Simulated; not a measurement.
# H_i (bond centre, by F) (−1) in a 54-atom cell of NaF (Fm-3m), part 2 of 2

How does the lattice of NaF (Fm-3m) respond to H_i (bond centre, by F) at charge −1, and which states lie at the filling edge? The model is a cell of 54 host atoms with 1 H put in.

Plane-wave PAW DFT, PBEsol, HSE06 and PBE0 form with 0.526 exact exchange; relaxation and single points of a defect supercell at fixed charge in a uniform background.

So far: Set-up; Relaxation, PBEsol.

## (3) Relaxation, HSE06

Level of this step: plane-wave PAW DFT, HSE06; relaxation of all atoms of a supercell at fixed charge in a uniform background.

A change of functional changes the forces, most of all where a carrier localises, so the structure is relaxed again under HSE06.

The sampling is now the zone centre alone.

The input, qm1.hrelax/input.yaml:

```yaml
crystal:
  checkpoint: "../qm1.relax.run"
  host: checkpoint
total_charge: -1
basis:
  ecutwfc: 420
  xc_grid: 2
hamiltonian:
  xc: hse06
kpoints:
  mp_grid: { grid: [1, 1, 1] }
scf:
  occupations: { method: fixed }
  max_iter: 100
output:
  forces: true
  charged_corrections:
    epsilon: 1.9
    static_epsilon: 5.29
    defect_position: [0.416667, 0.583333, 0.583333]
relax:
  f_tol: 0.03
  max_steps: 40
  escape_saddle: false
checkpoint:
  read: "../qm1.relax.run"
  write: "../qm1.hrelax.run"
  compress: false
  write_wavefunctions: true
  write_every: 100000
```

Command:

```console
> dft run input.yaml --threads 32 --pin off --max-ram 84787MiB --backend cuda --events-out ev --progress --plain --runs-dir out --max-vram 78GiB
```

Numbers of over 12 decimals in the logs are rounded to 6 here.

The program printed:

```text
[...]
Warning: checkpoint.read: hamiltonian.xc differs: saved pbesol, current hse06; the SCF iterates under this deck's functional from the saved state
crystal.checkpoint: the structure is that of <dir>, a `relax` run, at its step 13: its result, under pbesol at a charge of -1 e; 55 atoms read, 0 with a starting moment; this deck's functional is hse06; crystal.structure_sha256 for this input is
exact exchange: scf.exx.singularity resolves to wigner_seitz, which cuts the screened interaction at the faces of the exchange supercell's Wigner-Seitz cell, so that each pair interacts once, at the shortest of its separations (the periodic images that this [...]
[...]
davidson cushion auto → on  (no smearing: the cushion is to keep the highest requested band from converging to the state above it; pin scf.eigensolver.cushion to override)
[...]
GPU FFT provider: cuFFT
GPU libraries: cuBLAS 13.8.1, cuFFT 12.4.0, cuSOLVER 12.3.2
[...]
Crystal: 55 atoms, lattice volume = 668.870 Å³
Basis set: ecut = 420 eV, 13107 PW (Γ), exchange–correlation on 144×144×144 points (8 copies of the dense FFT grid, shifted against one another)
Bands: 272, of which v1, the nominal top of the filled ones, is band 217 counted from 1 (216 counted from 0)
Symmetry: 1 space group operations
[...]
k-points: 1
[...]
GPU buffer pool allocated for 373248 grid points (all kernels)
[...]
iter 1 solved again at ethr=1.61e-4 eV; its pass at ethr=1.00e-1 eV (dr2=6.97e-1 eV) is discarded
[...]
SCF iter   7: F=-62037.577259 eV  HF=-62037.577259 eV  |Δ(HF+E_count)|=   1.88e-7  Δρ=4.22e-6  dr2=5.38e-8  Hψ=747
SCF 1 converged in 7 iterations: F = -62037.577259 eV  dr2 = 5.38e-8
[...]
Exchange kernel: α = 0.2500, screened, ω = 0.2079 Å⁻¹, Wigner–Seitz truncation, v(0) = 847.1960 eV·Å³, q-mesh 1×1×1, nearest image of the exchange supercell L = 9.82 Å, pair-density grid 40×40×40, without the augmentation charges, whose exchange is taken in [...]
Frozen-core exchange: fock
[...]
SCF iter   6: F=-62038.078066 eV  HF=-62038.078084 eV  |Δ(HF+E_count)|=   1.16e-4  Δρ=7.43e-5  dr2=2.19e-5  Hψ=729
SCF 2 stopped early in 6 iterations: F = -62038.078066 eV  dr2 = 2.19e-5
  Residual-converged pass: ⟨swp⟩=4.0  Hψ=769  notcnv=0  max |occ|·‖R‖ = 6.3e-6 eV (tolerance 6.7e-6 eV)  dr2=2.20e-5  dr2_onsite=1.45e-6  max |Δocc| = 0.0e0
hybrid outer 1: dexx = +9.598e-2 eV, tail = 1.93e-4 eV
SCF iter   1: F=—  HF=-62038.078072 eV  |Δ(HF+E_count)|=         —  Δρ=4.42e-5  dr2=5.99e-6  Hψ=681
[...]
SCF iter   4: F=-62038.078073 eV  HF=-62038.078073 eV  |Δ(HF+E_count)|=   1.33e-7  Δρ=4.91e-6  dr2=2.47e-8  Hψ=743
SCF 3 converged in 4 iterations: F = -62038.078073 eV  dr2 = 2.47e-8
[...]
hybrid outer 2: dexx = +2.826e-6 eV, tail = 9.32e-8 eV, Δε = 1.95e-3 eV (about 4.68e-5 eV left of the loop's levels), ΔF = 2.46e-3 eV/Å (tail 2.00e-4)
relax step   1: F+E_penalty+E_count = -62038.07807325 eV  Δ(F+E_penalty+E_count) = +0.000e0 eV  max|allowed force component| = 6.374e-2 eV/Å  Δτ_max = 0.0000 Å  (17 SCF iters, accepted)
[...]
SCF iter   6: F=-62038.085026 eV  HF=-62038.085030 eV  |Δ(HF+E_count)|=   2.25e-5  Δρ=3.15e-5  dr2=6.93e-6  Hψ=724
SCF 4 stopped early in 6 iterations: F = -62038.085026 eV  dr2 = 6.93e-6
[...]
hybrid outer 1: dexx = +9.376e-2 eV, tail = 2.33e-4 eV
SCF iter   1: F=—  HF=-62038.081533 eV  |Δ(HF+E_count)|=         —  Δρ=4.48e-5  dr2=9.88e-6  Hψ=633
[...]
SCF iter   4: F=-62038.081533 eV  HF=-62038.081533 eV  |Δ(HF+E_count)|=   9.57e-8  Δρ=1.10e-6  dr2=7.26e-9  Hψ=724
SCF 5 converged in 4 iterations: F = -62038.081533 eV  dr2 = 7.26e-9
[...]
relax step   2: F+E_penalty+E_count = -62038.08153280 eV  Δ(F+E_penalty+E_count) = -3.460e-3 eV  max|allowed force component| = 2.409e-2 eV/Å  Δτ_max = 0.0133 Å  (10 SCF iters, accepted)
hybrid SCF converged: 2 outer / 10 inner (+0 warm-up), last move |dexx| = 3.66e-6 eV, tail = 8.37e-8 eV
Stability not checked: this state was not tested for a lower state beside it, because the functional holds exact exchange (a hybrid, or Hartree-Fock), whose exchange loop this test does not read (fock_operator; see scf.lower_state_search)
Free energy (F): -62038.081533 eV
[...]
Internal energy: -62038.081533 eV  (E = F + TS)
E sigma→0 (E₀):  -62038.081533 eV
Fermi energy:    4.446447 eV
[...]
--- Forces (eV/Å), atoms counted from 1 ---
  atom   1  Na     0.00151676    -0.00169195    -0.00165105
  atom   2  F     -0.00454724     0.00001599     0.00008683
  [... 4 atoms left out ...]
  [... 49 more lines of this table ...]
  max |Σ_I F_I| component: 8.18e-4 eV/Å
--- Charged-cell corrections in eV (Makov–Payne, q = -1.000 e, ε = 5.290) ---
[...]
E_corr1          = +0.449495  (monopole, q²α_M/2εL)
[...]
--- Band table (eV) ---
[...]
guard bands above this table: 25 of the run's 272 bands. The solve was not asked for them (output.publish_guard_bands: true or output.eigenvalues: true publishes all)
--- Relaxed structure (2 steps of the walk, 2 accepted, 0 SCFs on fresh bases) ---
  F+E_penalty+E_count = -62038.08153280 eV   max|allowed force component| = 2.409e-2 eV/Å
  atoms:
    - { symbol: Na, position: [0.005081, 0.000319, -0.002095] }
    - { symbol: F, position: [0.171725, 0.166155, 0.163737] }
    [... 4 atoms left out ...]
  [... 49 more lines of this table ...]
```

Wall time 5.4 s (1 × NVIDIA GB200 with 32 threads of Arm Neoverse V2, shared host); peak memory 1.3 GiB.

Step by step:

```tsv
step	energy less that of the first step (eV)	largest force component (eV/Å)
1	0.0000	0.0637
2	-0.0035	0.0241
```

The atoms that moved most (Å):

```tsv
atom	dx	dy	dz	length
F16	0.008	-0.008	0.008	0.013
F12	0.007	0.008	-0.007	0.013
F10	-0.007	-0.007	-0.007	0.013
F28	-0.006	0.008	0.008	0.013
Na35	-0.007	-0.006	-0.006	0.011
Na33	0.006	0.005	-0.005	0.009
Na29	0.005	-0.005	0.005	0.009
Na17	-0.005	0.004	0.005	0.008
```

The largest force component ends at 0.0241 eV/Å, within the tolerance of 0.03 eV/Å. The energy fell by 0.00 eV.

Neighbours of H55 at the end:

```tsv
atom	distance (Å)
Na35	1.968
Na29	1.970
Na33	1.970
Na17	1.971
F28	2.387
F12	2.388
F16	2.389
F10	2.392
```

## (4) Single point

This run also reports how far each state near the gap is spread.

The input, qm1.hyb/input.yaml:

```yaml
crystal:
  checkpoint: "../qm1.hrelax.run"
  host: checkpoint
total_charge: -1
basis:
  ecutwfc: 420
  xc_grid: 2
hamiltonian:
  xc: hse06
kpoints:
  mp_grid: { grid: [1, 1, 1] }
scf:
  occupations: { method: fixed }
  max_iter: 100
output:
  forces: true
  charged_corrections:
    epsilon: 1.9
    static_epsilon: 5.29
    defect_position: [0.416667, 0.583333, 0.583333]
  eigenvalues: true
  eigenstates: { localisation: true }
checkpoint:
  read: "../qm1.hrelax.run"
  write: "../qm1.hyb.run"
  compress: false
  write_wavefunctions: false
  write_every: 100000
```

The program printed:

```text
[...]
GPU FFT provider: cuFFT
GPU libraries: cuBLAS 13.8.1, cuFFT 12.4.0, cuSOLVER 12.3.2
[...]
Crystal: 55 atoms, lattice volume = 668.870 Å³
Basis set: ecut = 420 eV, 13107 PW (Γ), exchange–correlation on 144×144×144 points (8 copies of the dense FFT grid, shifted against one another)
Bands: 272, of which v1, the nominal top of the filled ones, is band 217 counted from 1 (216 counted from 0)
Symmetry: 1 space group operations
[...]
k-points: 1
[...]
Stability of the state it starts from, as read at its close in the unpolarized treatment: not read, because the functional holds exact exchange (a hybrid, or Hartree-Fock), whose exchange loop this test does not read (fock_operator)
[...]
GPU buffer pool allocated for 373248 grid points (all kernels)
[...]
Frozen-core exchange: fock
[...]
SCF iter   2: F=-62038.081533 eV  HF=-62038.081533 eV  |Δ(HF+E_count)|=   4.34e-9  Δρ=7.66e-7  dr2=1.80e-9 sched 1.16e-12)  Hψ=614
SCF 1 converged in 2 iterations: F = -62038.081533 eV  dr2 = 1.80e-9
[...]
hybrid outer 1: dexx = +8.640e-10 eV, tail = 3.88e-9 eV
[...]
SCF 2 converged in 2 iterations: F = -62038.081533 eV  dr2 = 3.55e-10
[...]
Free energy (F): -62038.081533 eV
[...]
Internal energy: -62038.081533 eV  (E = F + TS)
E sigma→0 (E₀):  -62038.081533 eV
Fermi energy:    4.446499 eV
[...]
--- Forces (eV/Å), atoms counted from 1 ---
  atom   1  Na     0.00133575    -0.00154126    -0.00150342
  atom   2  F     -0.00452442     0.00002873     0.00010111
  [... 4 atoms left out ...]
  [... 49 more lines of this table ...]
  max |Σ_I F_I| component: 5.72e-4 eV/Å
--- Charged-cell corrections in eV (Makov–Payne, q = -1.000 e, ε = 1.900 of the electrons, 5.290 with the ions) ---
[...]
E_corr1          = +1.251489  (monopole, q²α_M/2εL)
  F Makov-Payne    = n/a  (the rows are of the electrons' constant alone; dft place-levels tells what screens the charge)
[...]
--- Band table (eV) ---
[...]
```

Run time: 3.2 s. Hardware: 1 × NVIDIA GB200 with 32 threads; peak memory 1.3 GiB; 10 s of CPU time.

In the SCF lines HF is the Harris–Foulkes energy and dr2 the Hartree energy of the density residual, in eV; the loop may stop once dr2 is under the threshold and the program's other checks hold. Hψ counts applications of the Hamiltonian.

From eigenstates.tsv, first k-point; energies on the run's zero. The participation number counts the atoms that a state is spread over, of 55; bands count from 0.

```tsv
spin	band	energy (eV)	occupation	participation	largest share on	share
both	211	-0.303	2.00	5.1	F28	0.32
both	212	-0.295	2.00	5.1	F28	0.29
both	213	-0.124	2.00	3.7	F10	0.48
both	214	-0.113	2.00	4.0	F16	0.35
both	215	-0.105	2.00	3.8	F28	0.46
both	216	4.447	2.00	2.2	H55	0.66
both	217	8.068	0.00	51.7	H55	0.03
both	218	10.659	0.00	39.6	Na35	0.06
both	219	10.661	0.00	38.6	Na29	0.05
both	220	10.668	0.00	34.4	F54	0.06
both	221	10.795	0.00	31.6	F36	0.10
```

Under HSE06 at the zone centre alone, the highest filled state is spread over 2 of 55 atoms, and the lowest empty one, 3.62 eV above it, is spread over 52 of 55 atoms.

## (5) Single point

The energy is taken again at one point at (¼, ¼, ¼), on the same structure.

The sampling is now one point at (¼, ¼, ¼).

qm1.hybq/input.yaml, as its differences from qm1.hyb/input.yaml of step 4:

```diff
@@ -10,3 +10,3 @@
 kpoints:
-  mp_grid: { grid: [1, 1, 1] }
+  mp_grid: { grid: [1, 1, 1], shift: [0.25, 0.25, 0.25] }
 scf:
@@ -21,6 +21,5 @@
   eigenvalues: true
-  eigenstates: { localisation: true }
 checkpoint:
   read: "../qm1.hrelax.run"
-  write: "../qm1.hyb.run"
+  write: "../qm1.hybq.run"
   compress: false
```

The program printed:

```text
[...]
Warning: kpoints.mp_grid.shift: disabling space-group detection — at a shift other than 0 and half a step a hybrid functional's run that is held to the crystal's symmetry can end above its lowest state, and by default nothing tells of it, so the full k-mesh [...]
[...]
GPU FFT provider: cuFFT
GPU libraries: cuBLAS 13.8.1, cuFFT 12.4.0, cuSOLVER 12.3.2
[...]
Crystal: 55 atoms, lattice volume = 668.870 Å³
Basis set: ecut = 420 eV, 13107 PW (Γ), exchange–correlation on 144×144×144 points (8 copies of the dense FFT grid, shifted against one another)
Bands: 272, of which v1, the nominal top of the filled ones, is band 217 counted from 1 (216 counted from 0)
Symmetry: 1 space group operations
k-points: 1
[...]
GPU buffer pool allocated for 373248 grid points (all kernels)
[...]
SCF iter   5: F=-62037.604153 eV  HF=-62037.604196 eV  |Δ(HF+E_count)|=   6.99e-4  Δρ=1.52e-4  dr2=9.43e-5  Hψ=1278
[...]
SCF iter   5: F=-62038.111193 eV  HF=-62038.111211 eV  |Δ(HF+E_count)|=   5.36e-4  Δρ=8.43e-5  dr2=2.39e-5  Hψ=930
SCF 2 stopped early in 5 iterations: F = -62038.111193 eV  dr2 = 2.39e-5
[...]
hybrid outer 1: dexx = +9.546e-2 eV, tail = 2.07e-4 eV
SCF iter   1: F=—  HF=-62038.111225 eV  |Δ(HF+E_count)|=         —  Δρ=7.72e-5  dr2=1.82e-5  Hψ=681
[...]
SCF iter   6: F=-62038.111221 eV  HF=-62038.111221 eV  |Δ(HF+E_count)|=   5.76e-8  Δρ=1.49e-6  dr2=1.17e-8  Hψ=679
SCF 3 converged in 6 iterations: F = -62038.111221 eV  dr2 = 1.17e-8
[...]
Free energy (F): -62038.111221 eV
[...]
Internal energy: -62038.111221 eV  (E = F + TS)
E sigma→0 (E₀):  -62038.111221 eV
Fermi energy:    4.502419 eV
[...]
--- Forces (eV/Å), atoms counted from 1 ---
  atom   1  Na     0.00074228    -0.00092602    -0.00088704
  atom   2  F     -0.00316281     0.00037558     0.00044846
  [... 4 atoms left out ...]
  [... 49 more lines of this table ...]
  max |Σ_I F_I| component: 6.12e-4 eV/Å
[...]
E_corr1          = +1.251489  (monopole, q²α_M/2εL)
[...]
--- Band table (eV) ---
[...]
```

Wall time 4.2 s (1 × NVIDIA GB200 with 32 threads); peak memory 1.6 GiB; 12 s of CPU time.

Under HSE06 at one point at (¼, ¼, ¼) the largest force component on this structure is 0.03 eV/Å. Filled and empty levels lie 3.77 eV apart.

## (6) Single point, PBE0 form with 0.526 exact exchange

PBE0 form with 0.526 exact exchange on the same structure is run to see how far the result rests on the functional; the sampling changes too, to the zone centre alone, so differences hold both changes.

The sampling is now the zone centre alone.

qm1.hyb2/input.yaml, as its differences from qm1.hybq/input.yaml of step 5:

```diff
@@ -8,5 +8,5 @@
 hamiltonian:
-  xc: hse06
+  xc: { preset: pbe0, exx: 0.526 }
 kpoints:
-  mp_grid: { grid: [1, 1, 1], shift: [0.25, 0.25, 0.25] }
+  mp_grid: { grid: [1, 1, 1] }
 scf:
@@ -23,3 +23,3 @@
   read: "../qm1.hrelax.run"
-  write: "../qm1.hybq.run"
+  write: "../qm1.hyb2.run"
   compress: false
```

The program printed:

```text
[...]
Warning: checkpoint.read: hamiltonian.xc differs: saved hse06, current {"exchange":"pbe","correlation":"pbe","exx":{"coeff":0.526,"omega":null}}; the SCF iterates under this deck's functional from the saved state
Warning: checkpoint.read: where the exact-exchange loop starts from the saved orbitals it accepts no state on its first cycle, because this run solves another Hamiltonian than the state is shown to have been converged in: a small first step does not show that [...]
[...]
GPU FFT provider: cuFFT
GPU libraries: cuBLAS 13.8.1, cuFFT 12.4.0, cuSOLVER 12.3.2
[...]
Crystal: 55 atoms, lattice volume = 668.870 Å³
Basis set: ecut = 420 eV, 13107 PW (Γ), exchange–correlation on 144×144×144 points (8 copies of the dense FFT grid, shifted against one another)
Bands: 272, of which v1, the nominal top of the filled ones, is band 217 counted from 1 (216 counted from 0)
Symmetry: 1 space group operations
[...]
k-points: 1
[...]
SCF 1 stopped early in 6 iterations: F = -62055.508663 eV  dr2 = 9.47e-5
[...]
hybrid outer 1: dexx = +2.515e-1 eV, tail = 9.14e-4 eV
[...]
SCF iter   1: F=—  HF=-62055.509375 eV  |Δ(HF+E_count)|=         —  Δρ=1.08e-4  dr2=3.20e-5  Hψ=681
[...]
SCF iter   7: F=-62055.509388 eV  HF=-62055.509388 eV  |Δ(HF+E_count)|=  6.18e-10  Δρ=2.06e-7  dr2=1.98e-10 sched 1.00e-12)  Hψ=609
SCF 2 converged in 7 iterations: F = -62055.509388 eV  dr2 = 1.98e-10
[...]
Free energy (F): -62055.509394 eV
[...]
Internal energy: -62055.509394 eV  (E = F + TS)
E sigma→0 (E₀):  -62055.509394 eV
Fermi energy:    2.620124 eV
[...]
--- Forces (eV/Å), atoms counted from 1 ---
  atom   1  Na    -0.00255687     0.00249530     0.00255820
  atom   2  F     -0.00834792     0.00012076     0.00012126
  [... 4 atoms left out ...]
  [... 49 more lines of this table ...]
  max |Σ_I F_I| component: 2.03e-4 eV/Å
[...]
E_corr1          = +1.251489  (monopole, q²α_M/2εL)
[...]
--- Band table (eV) ---
[...]
```

Run time: 4.3 s. Hardware: 1 × NVIDIA GB200 with 32 threads; peak memory 1.4 GiB; 10 s of CPU time.

Under PBE0 form with 0.526 exact exchange at the zone centre alone the largest force component on this structure is 0.10 eV/Å, so it isn't at rest in these settings. Filled and empty levels lie 6.73 eV apart, against 3.62 eV under HSE06 at the same k-points.

From the caveats of place-levels on the PBE0 form with 0.526 exact exchange run of this state at the zone centre alone, each cut to its opening words:

- charge −1: how wide its charge is, is not read beside other atoms or cores, and a band state would take no correction
- charge −1: its only k-point is the zone centre, where a defect's energies can be off by tenths of an eV or more
- charge −1: its alignment with the host at atomic sites is doubtful: the cell is too small to show whether the defect's potential has decayed: take a larger one
- charge −1: its displacements don't fall off away from the defect: farther atoms stand 0.027 Å off the host's places

## (7) Summary of results

- charge: −1
- total moment: none, the run has no spin polarisation
- energy gained in the first finished relaxation of this state as set up: 5.89 eV, from the start as set up
- largest displacement from the places given at the start (HSE06): 1.62 Å, counted against the far atoms
- neighbours of H55 (HSE06): Na 1.97, Na 1.97, Na 1.97, Na 1.97, F 2.39, F 2.39, F 2.39, F 2.39 Å
- correction by place-levels, image charge and alignment (PBE0 form with 0.526 exact exchange): 0.45 eV
- highest filled state at the first k-point: spread over 2 of 55 atoms
- lowest empty state at the first k-point: 3.62 eV above it, spread over 52 of 55 atoms

At charge −1 the cell relaxes by 5.89 eV from its start (a figure that depends in part on that start) in its first finished relaxation; after the last one (HSE06) atoms stand up to 1.62 Å from the places given at the start; at the first k-point the highest filled state is spread over 2 of 55 atoms and the lowest empty one lies 3.62 eV above it. place-levels (PBE0 form with 0.526 exact exchange) holds charge −1 at 0 μB, and puts (0/−1) at 9.00 eV (no change of the lowest state) above the valence top, with a gap of 12.63 eV. The energy fell by 5.889 eV from the randomly displaced start; against the sites as typed, H55 ends farthest off, by 1.59 Å, once the mean shift is taken out. H55 ends 1.58 Å from where it was put, so the defect's name tells the start alone. Under HSE06, first to last step the energy falls by 0.003 eV; the largest move, 0.013 Å, is that of F16. Keep in mind: sampling at the zone centre alone can move energies of charged and open-shell states by tenths of an eV or more in cells of this size; the structures are those of HSE06; force components of up to 0.10 eV/Å remain in a run at the final settings.

[Logs are printed without paths, hosts, clocks, repeated set-up lines and the standing remarks that a program may print on its own settings, such as how far it seeks lower states.]

[Hosts, paths, dates, database ids (printed as entryN), source tags and the programs' standing remarks are cut or masked in the printed files.]

[A defect's name tells the site on which it was built; relaxed atoms can leave that site.]

[For some hosts the program warned that the k-mesh of the response run may be too coarse for force constants and the static dielectric constant; such warnings are not shown here.]
